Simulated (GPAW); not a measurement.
# Magnetic state of V4GaS8 from several starts

Wanted: the moments of V4GaS8 and the energy of each order that was tried.

Calculated with GPAW 26.7.0; PBE with U = 3.2 eV on V d; plane waves with GPAW's PAW setups, scalar-relativistic.

## Step 1: The structure

Symmetry: R3m, No. 160, trigonal system. Conventional cell: a = 6.799 Å, b = 6.799 Å, c = 16.782 Å, α = 90.00°, β = 90.00°, γ = 120.00°. V has 6 S at 2.25 to 2.52 Å nearest. Nearest to V lie 6 S at 2.27 to 2.50 Å. Nearest to Ga lie 4 S at 2.30 to 2.32 Å. S has 1 Ga at 2.32 Å and 3 V at 2.51 Å nearest. Nearest to S lie 1 Ga at 2.30 Å and 3 V at 2.50 to 2.52 Å. Nearest to S lie 3 V at 2.25 to 2.27 Å. Farther neighbours and most contacts between anions are not listed.

## Step 2: Run 1 (ferro ++++)

Parallel moments need no larger cell; this start tests for a ferromagnetic state only. A Hubbard U of customary size acts on the open shell; it was not fitted to this crystal.

The input, order1.py:

```python
import json
import numpy as np
from ase import Atoms
from ase.parallel import paropen, parprint
from gpaw import GPAW

atoms = Atoms(['V', 'V', 'V', 'V', 'Ga', 'S', 'S', 'S', 'S', 'S', 'S', 'S', 'S'],
    cell=[[3.3995, 1.96270224, 5.594],
         [-3.3995, 1.96270224, 5.594],
         [0.0, -3.92540448, 5.594]],
    scaled_positions=[[0.3944, 0.3944, 0.8115],
         [0.8115, 0.3944, 0.3944],
         [0.3944, 0.8115, 0.3944],
         [0.3903, 0.3903, 0.3903],
         [0.0, 0.0, 0.0],
         [0.1384, 0.1384, 0.1384],
         [0.1344, 0.1344, 0.5863],
         [0.5863, 0.1344, 0.1344],
         [0.1344, 0.5863, 0.1344],
         [0.6245, 0.6245, 0.1187],
         [0.1187, 0.6245, 0.6245],
         [0.6245, 0.1187, 0.6245],
         [0.6285, 0.6285, 0.6285]],
    pbc=True,
    magmoms=[2.0, 2.0, 2.0, 2.0, 0.0, 0.0, 0.0, 0.0, 0.0, 0.0, 0.0, 0.0, 0.0])
atoms.calc = GPAW(mode={'name': 'pw', 'ecut': 550},
    xc='PBE',
    kpts={'size': (6, 6, 6), 'gamma': True},
    occupations={'name': 'fermi-dirac', 'width': 0.05},
    convergence={'density': 1e-05, 'energy': 1e-05},
    maxiter=200,
    setups={'V': ':d,3.2'},
    symmetry={'tolerance': 1e-4},
    txt='order1.txt')
e = atoms.get_potential_energy(force_consistent=True)
res = {'free_energy': e, 'energy_sigma0': atoms.get_potential_energy(), 'fermi_energy': atoms.calc.get_fermi_level()}
res['moments'] = atoms.get_magnetic_moments().tolist()
res['total'] = atoms.get_magnetic_moment()
parprint('site moments (muB):', np.round(res['moments'], 3))
parprint(f"total moment: {res['total']:.3f} muB")
parprint(f'free energy: {e:.6f} eV')
atoms.calc.write('order1.gpw')
with paropen('results.json', 'w') as f:
    json.dump(res, f)
```

Launch:

```sh
$ OMP_NUM_THREADS=1 mpirun -n 4 gpaw python order1.py > order1.log
```

Numbers of over 12 decimals in the logs are rounded to 6 here.

Output:

```text
site moments (muB): [ 1.787  1.787  1.787  1.884  0.02  -0.084 -0.079 -0.079 -0.079 -0.137
 -0.137 -0.137 -0.154]
total moment: 6.989 muB
free energy: -70.027558 eV

--- order1.txt ---
Input parameters:
  mode=PW(ecut=550),
  convergence={'density': 1e-05, 'energy': 1e-05},
  kpts=MonkhorstPack(size=(6, 6, 6), gamma=True),
  maxiter=200,
  occupations=Occupations(name='fermi-dirac', width=0.05),
  setups={'V': ':d,3.2'},
  symmetry=Symmetry(tolerance=0.0001),
  xc=XC(name='PBE')

Diagonalizing LCAO Hamiltonian
Converting LCAO to pw mode

            S
          V     V
              S
           V
        S       S
            V

         S       S
           S

            S

            Ga

Atoms  # Å, Bohr magnetons
|    | symbol |         x |         y |         z |    initial magnetic moments |
|----|--------|-----------|-----------|-----------|-----------------------------|
|  0 |      V |  0.000000 | -1.637286 |  8.952078 | ( 0.0000,  0.0000,  2.0000) |
|  1 |      V |  1.417931 |  0.818643 |  8.952078 | ( 0.0000,  0.0000,  2.0000) |
|  2 |      V | -1.417931 |  0.818643 |  8.952078 | ( 0.0000,  0.0000,  2.0000) |
|  3 |      V | -0.000000 | -0.000000 |  6.550015 | ( 0.0000,  0.0000,  2.0000) |
|  4 |     Ga |  0.000000 |  0.000000 |  0.000000 | ( 0.0000,  0.0000,  0.0000) |
|  5 |      S | -0.000000 | -0.000000 |  2.322629 | ( 0.0000,  0.0000,  0.0000) |
|  6 |      S | -0.000000 | -1.773890 |  4.783429 | ( 0.0000,  0.0000,  0.0000) |
|  7 |      S |  1.536234 |  0.886945 |  4.783429 | ( 0.0000,  0.0000,  0.0000) |
|  8 |      S | -1.536234 |  0.886945 |  4.783429 | ( 0.0000,  0.0000,  0.0000) |
|  9 |      S |  0.000000 |  1.985470 |  7.650914 | ( 0.0000,  0.0000,  0.0000) |
| 10 |      S | -1.719467 | -0.992735 |  7.650914 | ( 0.0000,  0.0000,  0.0000) |
| 11 |      S |  1.719467 | -0.992735 |  7.650914 | ( 0.0000,  0.0000,  0.0000) |
| 12 |      S |  0.000000 |  0.000000 | 10.547487 | ( 0.0000,  0.0000,  0.0000) |

Unit cell  # Å
| periodic |         x |         y |        z |  lengths |    angles |
|----------|-----------|-----------|----------|----------|-----------|
|      yes |  3.399500 |  1.962702 | 5.594000 | 6.833860 | 59.662806 |
|      yes | -3.399500 |  1.962702 | 5.594000 | 6.833860 | 59.662806 |
|      yes |  0.000000 | -3.925404 | 5.594000 | 6.833860 | 59.662806 |

Number of symmetries: 6

BZ-sampling:
  Number of BZ points: 216
  Number of IBZ points: 32

  Monkhorst-Pack size: [6, 6, 6]
  Monkhorst-Pack shift: [0.083333, 0.083333, 0.083333]

K-points  # in reciprocal-cell coordinates
|     |                                coordinates |     weight |
|-----|--------------------------------------------|------------|
|   0 | (  0.00000000,   0.00000000,   0.00000000) | 0.00462963 |
|   1 | (  0.16666667,   0.00000000,  -0.16666667) | 0.02777778 |
|   2 | (  0.16666667,   0.00000000,   0.00000000) | 0.02777778 |
|   3 | (  0.16666667,   0.16666667,  -0.16666667) | 0.02777778 |
|   4 | (  0.16666667,   0.16666667,   0.00000000) | 0.02777778 |
|   5 | (  0.16666667,   0.16666667,   0.16666667) | 0.00925926 |
|   6 | (  0.33333333,  -0.16666667,  -0.16666667) | 0.02777778 |
|   7 | (  0.33333333,   0.00000000,  -0.33333333) | 0.02777778 |
|   8 | (  0.33333333,   0.00000000,  -0.16666667) | 0.05555556 |
|   9 | (  0.33333333,   0.00000000,   0.00000000) | 0.02777778 |
| ... |                                            |            |
|  31 | (  0.50000000,   0.50000000,   0.50000000) | 0.00462963 |

Plane wave coefficients: 6585
Cutoff: 550.0 eV

Spin-components: 2 (collinear spins)
Bands:           71
Projectors:      69
Spin-degeneracy: 1
Datatype:        complex128

Parallelization:
  kpt:    4
  domain: 1
  band:   1

Density:
  Valence electrons: 103.0
  Components: 2
  Grid points: [40 40 40]
  Charge: 0.0  # |e|

Potential:
  Grid points: [40 40 40]

species:
  V:
    name:    Vanadium
    Z:       23.0
    valence: 13
    core:    10
    charge:  0.0  # [|e|]
    Hubbard: {U: 3.2,  # eV
              l: 2,
              scale: True}
    compensation charges:
      type: gauss
      rc: 0.37  # [Å]
      lmax: 2
    cutoffs:
      filter: 2.14  # [Å]
      core: 0.96  # [Å]
    projectors
    | kind |    occ | energy [eV] | rcut [Å] |
    |------|--------|-------------|----------|
    |   3s |  2.000 |     -70.222 |    1.254 |
    |   4s |  2.000 |      -4.702 |    1.254 |
    |   3p |  6.000 |     -44.043 |    1.281 |
    |   4p |  0.000 |      -1.444 |    1.281 |
    |   3d |  3.000 |      -5.164 |    1.169 |
    |    d |        |      22.047 |    1.169 |

    Using partial waves for V as LCAO basis

  Ga:
    name:    Gallium
    Z:       31.0
    valence: 3
    core:    28
    charge:  0.0  # [|e|]
    compensation charges:
      type: gauss
      rc: 0.37  # [Å]
      lmax: 2
    cutoffs:
      filter: 2.06  # [Å]
      core: 4.17  # [Å]
    projectors
    | kind |    occ | energy [eV] | rcut [Å] |
    |------|--------|-------------|----------|
    |   4s |  2.000 |      -8.945 |    1.164 |
    |   4p |  1.000 |      -2.580 |    1.164 |
    |    s |        |      18.266 |    1.164 |
    |    p |        |      24.631 |    1.164 |
    |    d |        |       0.000 |    1.164 |

    Using partial waves for Ga as LCAO basis

  S:
    name:    Sulfur
    Z:       16.0
    valence: 6
    core:    10
    charge:  0.0  # [|e|]
    compensation charges:
      type: gauss
      rc: 0.24  # [Å]
      lmax: 2
    cutoffs:
      filter: 1.77  # [Å]
      core: 1.66  # [Å]
    projectors
    | kind |    occ | energy [eV] | rcut [Å] |
    |------|--------|-------------|----------|
    |   3s |  2.000 |     -17.254 |    0.974 |
    |   3p |  4.000 |      -7.008 |    0.979 |
    |    s |        |       9.957 |    0.974 |
    |    p |        |      20.203 |    0.979 |
    |    d |        |       0.000 |    0.900 |

    Using partial waves for S as LCAO basis

Reference energy: -243027.612958  # eV

eigensolver:
  PPCG
  Converge bands: occupied
  niter=2

density mixing:
  MSR1-Mixer
  Pratt-step length: 0.05
  Maximum mixing coefficient: 0.75
  Old densities: 10
  SVD Regularization: 0.005
  Good broyden scale: 1.0
  Trust region scale: 1.0
  Backstep threshold: 4.0
  History deletion threshold: 6.0
  Fourier metric: weight=20.0, sigma=0.015

occupation numbers:
  Fermi-Dirac:
    width: 0.0500  # eV

poisson solver:
  ecut: 4400.0  # eV

xc functional:
  name: PBE with 2 nearest neighbor stencil

convergence criteria:
- Maximum integral of absolute [dens]ity change: 1e-05 electrons / valence electron
- Maximum [total energy] change in last 3 cyles: 1e-05 eV / valence electron
- Maximum integral of absolute [eigenst]ate change: 4e-08 eV^2 / valence electron
maximum number of iterations: 200

SCF iterations
|iter     |      energy | eigst |  dens |  magmom |
|---------|-------------|-------|-------|---------|
|iter:   1|       0s |  -70.150924 | +0.79 |       |  +8.0086|
|iter:   2|      20s |  -70.318407 | -0.36 | -1.00 |  +7.8980|
|iter:   3|      39s |  -69.591056 | -0.30 | -1.06 |  +7.1771|
|iter:   4|      59s |  -69.634860 | -1.12 | -1.26 |  +6.8967|
|iter:   5|      78s |  -69.438620 | -1.69 | -1.35 |  +6.8697|
|iter:   6|      97s |  -69.492307 | -2.38 | -1.45 |  +6.8325|
|iter:   7|     115s |  -69.783006 | -1.98 | -1.59 |  +6.7368|
|iter:   8|     134s |  -69.918578 | -2.36 | -1.95 |  +6.7975|
|iter:   9|     154s |  -69.966198 | -2.77 | -2.30 |  +6.8905|
|iter:  10|     173s |  -69.981809 | -3.19 | -2.53 |  +6.9554|
|iter:  11|     192s |  -69.988253 | -3.44 | -2.81 |  +6.9984|
|iter:  12|     211s |  -69.990548 | -4.06 | -3.06 |  +6.9982|
|iter:  13|     229s |  -69.993602 | -3.81 | -3.19 |  +6.9851|
|iter:  14|     248s |  -69.994848 | -4.05 | -3.40 |  +6.9892|
|iter:  15|     267s |  -69.995546 | -4.20 | -3.46 |  +6.9861|
|iter:  16|     286s |  -69.995625c| -5.12 | -3.57 |  +6.9884|
|iter:  17|     305s |  -69.995724c| -5.16 | -3.90 |  +6.9878|
|iter:  18|     324s |  -69.995768c| -5.59 | -4.06 |  +6.9891|
|iter:  19|     343s |  -69.995792c| -5.43 | -4.19 |  +6.9900|
|iter:  20|     362s |  -69.995790c| -6.08 | -4.26 |  +6.9894|
|iter:  21|     381s |  -69.995784c| -6.27 | -4.49 |  +6.9893|
|iter:  22|     400s |  -69.995774c| -6.48 | -4.60 |  +6.9891|
|iter:  23|     419s |  -69.995769c| -7.11 | -4.85 |  +6.9890|
|iter:  24|     433s |  -69.995766c| -7.47c| -5.02c|  +6.9891|

Converged in 24 steps
Energy contributions relative to reference atoms: (reference = -243027.612958)

Energy contributions:
  Kinetic:         113.424581
  Coulomb:        -105.317997
  Zero:              0.962911
  External:          0.000000
  Xc:              -79.033469
  Entropy:          -0.063584
  Spinorbit:         0.000000
  ----------------------------
  Free energy:     -70.027558
  Extrapolated:    -69.995766

dipole moment: (0.000000, -0.000000, -83.821057)  # |e|*Ang

Total magnetic moment: (0.000000, 0.000000, 6.989124)

Local magnetic moments
|        x |        y |         z |
|----------|----------|-----------|
| 0.000000 | 0.000000 |  1.786584 |  # V    0
| 0.000000 | 0.000000 |  1.786584 |  # V    1
| 0.000000 | 0.000000 |  1.786584 |  # V    2
| 0.000000 | 0.000000 |  1.883518 |  # V    3
| 0.000000 | 0.000000 |  0.019620 |  # Ga   4
| 0.000000 | 0.000000 | -0.084296 |  # S    5
| 0.000000 | 0.000000 | -0.078803 |  # S    6
| 0.000000 | 0.000000 | -0.078803 |  # S    7
| 0.000000 | 0.000000 | -0.078803 |  # S    8
| 0.000000 | 0.000000 | -0.137050 |  # S    9
| 0.000000 | 0.000000 | -0.137050 |  # S   10
| 0.000000 | 0.000000 | -0.137050 |  # S   11
| 0.000000 | 0.000000 | -0.153857 |  # S   12

Fermi level: 7.032
Eigenvalues  # (at kpt = [0.000, 0.000, 0.000])
| band index |      eig [eV] | occ [0-1] |      eig [eV] | occ [0-1] |
|------------|---------------|-----------|---------------|-----------|
|          0 |       -58.462 |     1.000 |       -56.623 |     1.000 |
|        ... |               |           |               |           |
|         45 |         4.934 |     1.000 |         6.253 |     1.000 |
|         46 |         5.068 |     1.000 |         6.256 |     1.000 |
|         47 |         5.068 |     1.000 |         6.256 |     1.000 |
|         48 |         5.439 |     1.000 |         6.860 |     0.969 |
|         49 |         5.604 |     1.000 |         7.792 |     0.000 |
|         50 |         5.604 |     1.000 |         7.793 |     0.000 |
|         51 |         5.947 |     1.000 |         8.919 |     0.000 |
|         52 |         5.969 |     1.000 |         9.164 |     0.000 |
|         53 |         5.970 |     1.000 |         9.218 |     0.000 |
|         54 |         7.021 |     0.554 |         9.218 |     0.000 |
|         55 |         7.022 |     0.548 |        10.277 |     0.000 |
|         56 |         7.698 |     0.000 |        10.430 |     0.000 |
|         57 |         7.758 |     0.000 |        10.430 |     0.000 |
|         58 |         7.758 |     0.000 |        10.502 |     0.000 |
|         59 |         7.877 |     0.000 |        10.503 |     0.000 |
|        ... |               |           |               |           |
|         70 |        10.820 |     0.000 |        11.620 |     0.000 |

No gap
No difference between direct/indirect transitions
```

The job ended after 7.8 min (4 MPI ranks of Arm Neoverse V1, shared host; peak memory 2 GiB; 31 min of CPU time).

Spin moment in the augmentation sphere by atom:

| atom | spin moment in the augmentation sphere (μB) |
| --- | --- |
| V1 | 1.79 |
| V2 | 1.79 |
| V3 | 1.79 |
| V4 | 1.88 |
| Ga5 | 0.02 |
| S6 | -0.08 |
| S7 | -0.08 |
| S8 | -0.08 |
| S9 | -0.08 |
| S10 | -0.14 |
| S11 | -0.14 |
| S12 | -0.14 |
| S13 | -0.15 |

Read from the output:

| Quantity | Value |
| --- | --- |
| magnetization | 6.989 μB |
| final state | ferromagnetic |

After 24 cycles the largest moment stands at 1.88 μB.

(Continued in part 2 of 2.)

[Logs and program files are shortened in this print: banners, set-up blocks, solver, clock and traceback lines can be left out without a mark of their own.]

[Logs are printed without paths, hosts, clocks, repeated set-up lines and the standing remarks that a program may print on its own settings, such as how far it seeks lower states.]

[Hosts, paths, dates, database ids (printed as entryN), source tags and the programs' standing remarks are cut or masked in the printed files.]

[Where a cell is said to come from a database of computed structures, the database is the Materials Project.]
